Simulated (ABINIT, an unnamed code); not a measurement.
# TlBr (Fm-3m): G0W0 on several meshes in ABINIT

Wanted: mesh dependence and cost of G0W0 for TlBr (Fm-3m).

Calculated with ABINIT 10.8.3; LDA and many-body steps on it, plane waves.

## Step 1: Starting point

Symmetry: Fm-3m, No. 225, cubic system. Conventional cell: a = 6.684 Å, b = 6.684 Å, c = 6.684 Å, α = 90.00°, β = 90.00°, γ = 90.00°. Tl has 6 Br at 3.34 Å nearest. Nearest to Br lie 6 Tl at 3.34 Å. Farther neighbours and most contacts between anions are not listed.

As a file:

```cif
data_structure
_symmetry_space_group_name_H-M 'P 1'
_symmetry_Int_Tables_number 1
_cell_length_a 4.7264
_cell_length_b 4.7264
_cell_length_c 4.7264
_cell_angle_alpha 60.000
_cell_angle_beta 60.000
_cell_angle_gamma 60.000
_cell_volume 74.66
loop_
_atom_site_label
_atom_site_type_symbol
_atom_site_fract_x
_atom_site_fract_y
_atom_site_fract_z
_atom_site_occupancy
Tl1 Tl 0.00000 0.00000 0.00000 1
Br2 Br 0.50000 0.50000 0.50000 1
```

The cell and positions are those that the Materials Project relaxed with its own functionals (PBE, PBE+U or r2SCAN), kept fixed. This is not the form that TlBr usually takes at ambient conditions. Spin-orbit coupling is left out unless a step names it.

## Step 2: Empty states on the mesh, 4×4×4 mesh, 240 bands

This step: ABINIT 10.8.3; DFT, LDA, plane waves, norm-conserving pseudopotentials.

The sums over transitions need many empty states on a uniform mesh; this step solves for them.

File run.abi:

```
acell 3*1.0 Angstrom
rprim 
  0.000000000000 3.342041763500 3.342041763500
  3.342041763500 -0.000000000000 3.342041763500
  3.342041763500 3.342041763500 0.000000000000
ntypat 2
znucl 81 35
natom 2
typat 1 2
xred 
  0.000000000000 0.000000000000 0.000000000000
  0.500000000000 0.500000000000 0.500000000000
pp_dirpath "pseudos"
pseudos "Tl.upf, Br.upf"
ecut 27
ngkpt 4 4 4
nshiftk 1
shiftk 0 0 0
kptopt 1
chksymbreak 0
irdden 1
istwfk *1
nband 240
prtvol 0
optdriver 6
gwr_task "HDIAGO"
paral_kgb 0
occopt 1
indata_prefix "in"
outdata_prefix "out"
tmpdata_prefix "tmp"
```

Command:

```sh
$ OMP_NUM_THREADS=1 mpirun -n 4 abinit run.abi > log
```

What it wrote:

```text
.Version 10.8.3 of ABINIT. v10.8.2 released Aug 2026.

 Symmetries : space group Fm -3 m (#225); Bravais cF (face-center cubic)
[... echo of the input left out ...]
== DATASET  1 ==================================================================
-   mpi_nproc: 4, omp_nthreads: 1 (-1 if OMP is not activated)

--- !DatasetInfo
iteration_state: {dtset: 1, }
dimensions: {natom: 2, nkpt: 8, mband: 240, nsppol: 1, nspinor: 1, nspden: 1, mpw: 3389, }
cutoff_energies: {ecut:  27.0, pawecutdg:  -1.0, }
[...]
Direct band gap semiconductor
 Fundamental gap:     1.960 (eV)
   VBM:     0.887 (eV) at k: [ 5.0000E-01,  0.0000E+00,  0.0000E+00]
   CBM:     2.847 (eV) at k: [ 5.0000E-01,  0.0000E+00,  0.0000E+00]
 Direct gap:         1.960 (eV) at k: [ 5.0000E-01,  0.0000E+00,  0.0000E+00]

== END DATASET(S) ==============================================================
================================================================================

 -outvars: echo values of variables after computation  --------
           etotal      0.0000000000E+00
            nband         240
             nkpt           8
          spgroup         225
 [... the other variables as echoed above ...]

 Calculation completed.
```

Elapsed: 95 s, on 4 MPI ranks of Arm Neoverse N1, shared host; peak memory 2.7 GiB; 6.3 min of CPU time.

Numbers from this step:

| Item | Value |
| --- | --- |
| gap | 1.960 eV |
| k of the valence top | 0.5, 0, 0 |
| k of the conduction bottom | 0.5, 0, 0 |
| least direct gap | 1.960 eV |
| k points computed | 8 |
| lowest point of the top converged band, above the valence top | 113.2407 eV |

On this mesh the gap is 1.960 eV.

The density comes from a self-consistent run that is not shown.

## Step 3: Screening, 4×4×4 mesh, 100 bands, screening to 141.5 eV

The RPA dielectric matrix is built and inverted for each q.

This step: RPA screening on LDA, plane waves, norm-conserving pseudopotentials.

Changes to run.abi since step 2:

```diff
@@ -20,10 +20,11 @@
 chksymbreak 0
-irdden 1
 istwfk *1
-nband 240
-prtvol 0
-optdriver 6
-gwr_task "HDIAGO"
-paral_kgb 0
 occopt 1
+irdwfk 1
+optdriver 3
+nband 100
+ecuteps 5.2
+inclvkb 2
+awtr 1
+symchi 1
 indata_prefix "in"
```

What it wrote:

```text
.Version 10.8.3 of ABINIT. v10.8.2 released Aug 2026.

 Symmetries : space group Fm -3 m (#225); Bravais cF (face-center cubic)
[... echo of the input left out ...]
== DATASET  1 ==================================================================
-   mpi_nproc: 4, omp_nthreads: 1 (-1 if OMP is not activated)

--- !DatasetInfo
iteration_state: {dtset: 1, }
dimensions: {natom: 2, nkpt: 8, mband: 100, nsppol: 1, nspinor: 1, nspden: 1, mpw: 3389, }
cutoff_energies: {ecut:  27.0, pawecutdg:  -1.0, }
electrons: {nelect:   2.00000000E+01, charge:   0.00000000E+00, occopt:   1.00000000E+00, tsmear:   1.00000000E-02, }

 SCREENING: Calculation of the susceptibility and dielectric matrices

 Based on a program developped by R.W. Godby, V. Olevano, G. Onida, and L. Reining.
 Incorporated in ABINIT by V. Olevano, G.-M. Rignanese, and M. Torrent.
.Using double precision arithmetic ; gwpc =  8

[... cell and pseudopotentials left out ...]
--------------------------------------------------------------------------------

 ==== K-mesh for the wavefunctions ====
 Number of points in the irreducible wedge :     8
[... list of points left out ...]
 Together with 48 symmetry operations and time-reversal symmetry
 yields    64 points in the full Brillouin Zone.

 ==== Q-mesh for the screening function ====
 Number of points in the irreducible wedge :     8
[... list of points left out ...]
 Together with 48 symmetry operations and time-reversal symmetry
 yields    64 points in the full Brillouin Zone.

 setmesh: FFT mesh size selected  =    30x   30x   30
          total number of points  =        27000

 vcoul_init : cutoff-mode = AUXILIARY_FUNCTION
 q-points for optical limit:   1
     1)      0.000010    0.000020    0.000030

- screening: taking advantage of time-reversal symmetry
- Maximum band index for partially occupied states nbvw = 10
- Remaining bands to be divided among processors   nbcw = 90
- Number of bands treated by each node ~22

 Number of electrons calculated from density =   20.0000; Expected =   20.0000
 average of density, n =  0.039698
 r_s =    1.8185
 omega_plasma =   19.2194 [eV]

 calculating chi0 at frequencies [eV] :
  1    0.000000E+00    0.000000E+00
  2    0.000000E+00    1.921939E+01

--------------------------------------------------------------------------------
  q-point number  1        q = ( 0.000000, 0.000000, 0.000000) [r.l.u.]
--------------------------------------------------------------------------------
[... chi0 elements left out ...]
 For q-point:  0.000010 0.000020 0.000030
  dielectric constant =   5.1709
  dielectric constant without local fields =   6.2737

  Average fulfillment of the sum rule on Im[epsilon] for q-point    1 :     87.34  [%]
[... wings left out ...]
  q-point number  2        q = ( 0.250000, 0.000000, 0.000000) [r.l.u.]
--------------------------------------------------------------------------------
[... chi0 elements left out ...]
  Average fulfillment of the sum rule on Im[epsilon] for q-point    2 :    114.53  [%]

 [... 6 further q-points ...]
```

The job ended after 52 s (4 MPI ranks; peak memory 0.86 GiB; 3.5 min of CPU time).

This step gave:

```yaml
eps_infinity_with_local_fields_on_this_mesh_along_the_program_s_q_direction: 5.171
the_same_without_local_fields: 6.274
plasma_frequency: 19.22 eV
plane_waves_in_the_screening_matrix: 283
```

Local fields lower ε∞ by 18 %.

## Step 4: 4×4×4

The self-energy is evaluated for the states that the input lists, and the levels follow from it, in one-shot runs by the linearised quasiparticle equation.

This step: G0W0 on LDA, plane waves, norm-conserving pseudopotentials.

Changes to run.abi since step 3:

```diff
@@ -23,8 +23,17 @@
 irdwfk 1
-optdriver 3
+optdriver 4
 nband 100
+gwcalctyp 0
+ecutsigx 27
+symsigma 1
+nkptgw 2
+kptgw 
+  0.5000000000 0.0000000000 0.0000000000
+  0.0000000000 0.0000000000 0.0000000000
+bdgw 
+  8 13
+  8 13
 ecuteps 5.2
-inclvkb 2
-awtr 1
-symchi 1
+irdscr 1
+ppmodel 1
 indata_prefix "in"
```

What it wrote:

```text
.Version 10.8.3 of ABINIT. v10.8.2 released Aug 2026.

 Symmetries : space group Fm -3 m (#225); Bravais cF (face-center cubic)
[... echo of the input left out ...]
== DATASET  1 ==================================================================
-   mpi_nproc: 4, omp_nthreads: 1 (-1 if OMP is not activated)

--- !DatasetInfo
iteration_state: {dtset: 1, }
dimensions: {natom: 2, nkpt: 8, mband: 100, nsppol: 1, nspinor: 1, nspden: 1, mpw: 3389, }
cutoff_energies: {ecut:  27.0, pawecutdg:  -1.0, }
electrons: {nelect:   2.00000000E+01, charge:   0.00000000E+00, occopt:   1.00000000E+00, tsmear:   1.00000000E-02, }

 SIGMA: Calculation of the GW corrections

 Based on a program developped by R.W. Godby, V. Olevano, G. Onida, and L. Reining.
 Incorporated in ABINIT by V. Olevano, G.-M. Rignanese, and M. Torrent.
.Using double precision arithmetic ; gwpc =  8

[... cell and pseudopotentials left out ...]
--------------------------------------------------------------------------------

 ==== K-mesh for the wavefunctions ====
 Number of points in the irreducible wedge :     8
[... list of points left out ...]
 Together with 48 symmetry operations and time-reversal symmetry
 yields    64 points in the full Brillouin Zone.

 ==== Q-mesh for screening function ====
 Number of points in the irreducible wedge :     8
[... list of points left out ...]
 Together with 48 symmetry operations and time-reversal symmetry
 yields    64 points in the full Brillouin Zone.

 vcoul_init : cutoff-mode = AUXILIARY_FUNCTION
 q-points for optical limit:   1
     1)      0.000010    0.000020    0.000030
 setmesh: FFT mesh size selected  =    45x   45x   45
          total number of points  =        91125

 Number of electrons calculated from density =   20.0000; Expected =   20.0000
 average of density, n =  0.039698
 r_s =    1.8185
 omega_plasma =   19.2194 [eV]

 === KS Band Gaps ===
  >>>> For spin  1
   Minimum direct gap =   1.9599 [eV], located at k-point      :   0.5000  0.0000  0.0000
   Fundamental gap    =   1.9599 [eV], Top of valence bands at :   0.5000  0.0000  0.0000
                                       Bottom of conduction at :   0.5000  0.0000  0.0000
 SIGMA fundamental parameters:
 PLASMON POLE MODEL  1
 number of plane-waves for SigmaX                 3383
 number of plane-waves for SigmaC and W            283
 number of plane-waves for wavefunctions          3383
 number of bands                                   100
 number of independent spin polarizations            1
 number of spinorial components                      1
 number of k-points in IBZ                           8
 number of q-points in IBZ                           8
 number of symmetry operations                      48
 number of k-points in BZ                           64
 number of q-points in BZ                           64
 number of frequencies for dSigma/dE                 9
 frequency step for dSigma/dE [eV]                0.25
 number of omega for Sigma on real axis              0
 max omega for Sigma on real axis  [eV]           0.00
 zcut for avoiding poles [eV]                     0.10

 EPSILON^-1 parameters (SCR file):
 dimension of the eps^-1 matrix on file            283
 dimension of the eps^-1 matrix used               283
 number of plane-waves for wavefunctions          3383
 number of bands                                   100
 number of q-points in IBZ                           8
 number of frequencies                               2
 number of real frequencies                          1
 number of imag frequencies                          1

 matrix elements of self-energy operator (all in [eV])

 Perturbative Calculation

--- !SelfEnergy_ee
iteration_state: {dtset: 1, }
kpoint     : [   0.500,    0.000,    0.000, ]
spin       : 1
KS_gap     :    1.960
QP_gap     :    3.291
Delta_QP_KS:    1.331
data: !SigmaeeData |
     Band     E0 <VxcDFT>   SigX SigC(E0)      Z dSigC/dE  Sig(E)    E-E0       E
        8  -0.517 -12.650 -16.233   2.548   0.777  -0.288 -13.454  -0.804  -1.321
        9  -0.517 -12.650 -16.233   2.548   0.777  -0.288 -13.454  -0.804  -1.321
       10   0.887 -13.283 -15.695   1.365   0.792  -0.262 -14.113  -0.829   0.057
       11   2.847  -8.207  -4.925  -2.673   0.824  -0.214  -7.705   0.502   3.348
       12   4.904  -9.237  -5.683  -2.786   0.817  -0.224  -8.610   0.628   5.531
       13   4.904  -9.237  -5.683  -2.786   0.817  -0.224  -8.610   0.628   5.531

--- !SelfEnergy_ee
iteration_state: {dtset: 1, }
kpoint     : [   0.000,    0.000,    0.000, ]
spin       : 1
KS_gap     :    7.607
QP_gap     :    9.197
Delta_QP_KS:    1.589
data: !SigmaeeData |
     Band     E0 <VxcDFT>   SigX SigC(E0)      Z dSigC/dE  Sig(E)    E-E0       E
[...]
11   6.931 -10.130  -6.056  -3.198   0.801  -0.248  -9.429   0.702   7.633
       12   6.931 -10.130  -6.056  -3.198   0.801  -0.248  -9.429   0.702   7.633
       13   6.931 -10.130  -6.056  -3.198   0.801  -0.248  -9.429   0.702   7.633

== END DATASET(S) ==============================================================
================================================================================

 -outvars: echo values of variables after computation  --------
           etotal      0.0000000000E+00
            nband         100
             nkpt           8
          spgroup         225
 [... the other variables as echoed above ...]

 Calculation completed.
```

It took 26 s on 4 MPI ranks; peak memory 0.93 GiB; 1.7 min of CPU time.

Numbers from this step:

```
G0W0 gap on the points computed              : 3.291 eV
starting gap on the mesh                     : 1.960 eV
k of the valence top                         : 0.5, 0, 0
k of the conduction bottom                   : 0.5, 0, 0
Z at the valence top                         : 0.792
Z at the conduction bottom                   : 0.824
least direct G0W0 gap on the computed points : 3.291 eV
```

The gap on the mesh goes from 1.96 eV to 3.29 eV, a correction of +1.33 eV.

## Step 5: Empty states on the mesh, 2×2×2 mesh, 108 bands

This step: DFT, LDA, plane waves, norm-conserving pseudopotentials.

Changes to run.abi since step 4:

```diff
@@ -15,3 +15,3 @@
 ecut 27
-ngkpt 4 4 4
+ngkpt 2 2 2
 nshiftk 1
@@ -20,20 +20,10 @@
 chksymbreak 0
+irdden 1
 istwfk *1
+nband 108
+prtvol 0
+optdriver 6
+gwr_task "HDIAGO"
+paral_kgb 0
 occopt 1
-irdwfk 1
-optdriver 4
-nband 100
-gwcalctyp 0
-ecutsigx 27
-symsigma 1
-nkptgw 2
-kptgw 
-  0.5000000000 0.0000000000 0.0000000000
-  0.0000000000 0.0000000000 0.0000000000
-bdgw 
-  8 13
-  8 13
-ecuteps 5.2
-irdscr 1
-ppmodel 1
 indata_prefix "in"
```

What it wrote:

```text
[banner, memory and clock lines left out]
.Version 10.8.3 of ABINIT. v10.8.2 released Aug 2026.

 Symmetries : space group Fm -3 m (#225); Bravais cF (face-center cubic)
[... echo of the input left out ...]
== DATASET  1 ==================================================================
-   mpi_nproc: 4, omp_nthreads: 1 (-1 if OMP is not activated)

--- !DatasetInfo
iteration_state: {dtset: 1, }
dimensions: {natom: 2, nkpt: 3, mband: 108, nsppol: 1, nspinor: 1, nspden: 1, mpw: 3383, }
cutoff_energies: {ecut:  27.0, pawecutdg:  -1.0, }
[...]
Integrated=    2.0000E+01

 === KS gaps after direct diagonalization ===
 Direct band gap semiconductor
 Fundamental gap:     1.960 (eV)
   VBM:     0.887 (eV) at k: [ 5.0000E-01,  0.0000E+00,  0.0000E+00]
   CBM:     2.847 (eV) at k: [ 5.0000E-01,  0.0000E+00,  0.0000E+00]
 Direct gap:         1.960 (eV) at k: [ 5.0000E-01,  0.0000E+00,  0.0000E+00]

== END DATASET(S) ==============================================================

 -outvars: echo values of variables after computation  --------
           etotal      0.0000000000E+00
            nband         108
             nkpt           3
          spgroup         225
 [... the other variables as echoed above ...]

 Calculation completed.
```

The job ended after 48 s (4 MPI ranks; peak memory 2.4 GiB).

This step gave:

```yaml
gap: 1.960 eV
k_of_the_valence_top: 0.5, 0, 0
k_of_the_conduction_bottom: 0.5, 0, 0
least_direct_gap: 1.960 eV
k_points_computed: 3
lowest_point_of_the_top_converged_band_above_the_valence_top: 61.5611 eV
```

On this mesh the gap is 1.960 eV.

## Step 6: Screening, 2×2×2 mesh, 100 bands, screening to 141.5 eV

This step: RPA screening on LDA, plane waves, norm-conserving pseudopotentials.

Changes to run.abi since step 5:

```diff
@@ -20,10 +20,11 @@
 chksymbreak 0
-irdden 1
 istwfk *1
-nband 108
-prtvol 0
-optdriver 6
-gwr_task "HDIAGO"
-paral_kgb 0
 occopt 1
+irdwfk 1
+optdriver 3
+nband 100
+ecuteps 5.2
+inclvkb 2
+awtr 1
+symchi 1
 indata_prefix "in"
```

What it wrote:

```text
.Version 10.8.3 of ABINIT. v10.8.2 released Aug 2026.

 Symmetries : space group Fm -3 m (#225); Bravais cF (face-center cubic)
[... echo of the input left out ...]
== DATASET  1 ==================================================================
-   mpi_nproc: 4, omp_nthreads: 1 (-1 if OMP is not activated)

--- !DatasetInfo
iteration_state: {dtset: 1, }
dimensions: {natom: 2, nkpt: 3, mband: 100, nsppol: 1, nspinor: 1, nspden: 1, mpw: 3383, }
cutoff_energies: {ecut:  27.0, pawecutdg:  -1.0, }
electrons: {nelect:   2.00000000E+01, charge:   0.00000000E+00, occopt:   1.00000000E+00, tsmear:   1.00000000E-02, }

 SCREENING: Calculation of the susceptibility and dielectric matrices

 Based on a program developped by R.W. Godby, V. Olevano, G. Onida, and L. Reining.
 Incorporated in ABINIT by V. Olevano, G.-M. Rignanese, and M. Torrent.
.Using double precision arithmetic ; gwpc =  8

[... cell and pseudopotentials left out ...]
--------------------------------------------------------------------------------

 ==== K-mesh for the wavefunctions ====
 Number of points in the irreducible wedge :     3
[... list of points left out ...]
 Together with 48 symmetry operations and time-reversal symmetry
 yields     8 points in the full Brillouin Zone.

 ==== Q-mesh for the screening function ====
 Number of points in the irreducible wedge :     3
[... list of points left out ...]
 Together with 48 symmetry operations and time-reversal symmetry
 yields     8 points in the full Brillouin Zone.

 setmesh: FFT mesh size selected  =    30x   30x   30
          total number of points  =        27000

 vcoul_init : cutoff-mode = AUXILIARY_FUNCTION
 q-points for optical limit:   1
     1)      0.000010    0.000020    0.000030

- screening: taking advantage of time-reversal symmetry
- Maximum band index for partially occupied states nbvw = 10
- Remaining bands to be divided among processors   nbcw = 90
- Number of bands treated by each node ~22

 Number of electrons calculated from density =   20.0000; Expected =   20.0000
 average of density, n =  0.039698
 r_s =    1.8185
 omega_plasma =   19.2194 [eV]

 calculating chi0 at frequencies [eV] :
  1    0.000000E+00    0.000000E+00
  2    0.000000E+00    1.921939E+01

--------------------------------------------------------------------------------
  q-point number  1        q = ( 0.000000, 0.000000, 0.000000) [r.l.u.]
--------------------------------------------------------------------------------
[... chi0 elements left out ...]
 For q-point:  0.000010 0.000020 0.000030
  dielectric constant =   9.3999
  dielectric constant without local fields =  11.1859

  Average fulfillment of the sum rule on Im[epsilon] for q-point    1 :     87.34  [%]
[... wings left out ...]
  q-point number  2        q = ( 0.500000, 0.000000, 0.000000) [r.l.u.]
--------------------------------------------------------------------------------
[... chi0 elements left out ...]
  Average fulfillment of the sum rule on Im[epsilon] for q-point    2 :    103.26  [%]

 [... 1 further q-points ...]
```

The job ended after 7 s (4 MPI ranks; peak memory 0.53 GiB).

This step gave:

- ε∞ with local fields, on this mesh, along the program's q direction: 9.400
- the same without local fields: 11.19
- plasma frequency: 19.22 eV
- plane waves in the screening matrix: 283

(Continued in part 2 of 2.)

[Paths, hosts, dates, memory and timing lines, banners, echoed tables and standing remarks are left out of the program output.]

[Logs are printed without paths, hosts, clocks, repeated set-up lines and the standing remarks that a program may print on its own settings, such as how far it seeks lower states.]

[Runs of the session that timed out or met a known fault of the program may be left out.]

[Hosts, paths, dates, database ids (printed as entryN), source tags and the programs' standing remarks are cut or masked in the printed files.]

[G0W0 gaps are taken among the corrected bands and points alone; a level outside them can change the order at an edge.]

[Where the unnamed code stands beside ABINIT at settings called matched, ABINIT's density can come from a denser mesh and the files from another edition; pairs whose starting gaps differed by over 0.03 eV were left out, so agreement reads better than it is.]
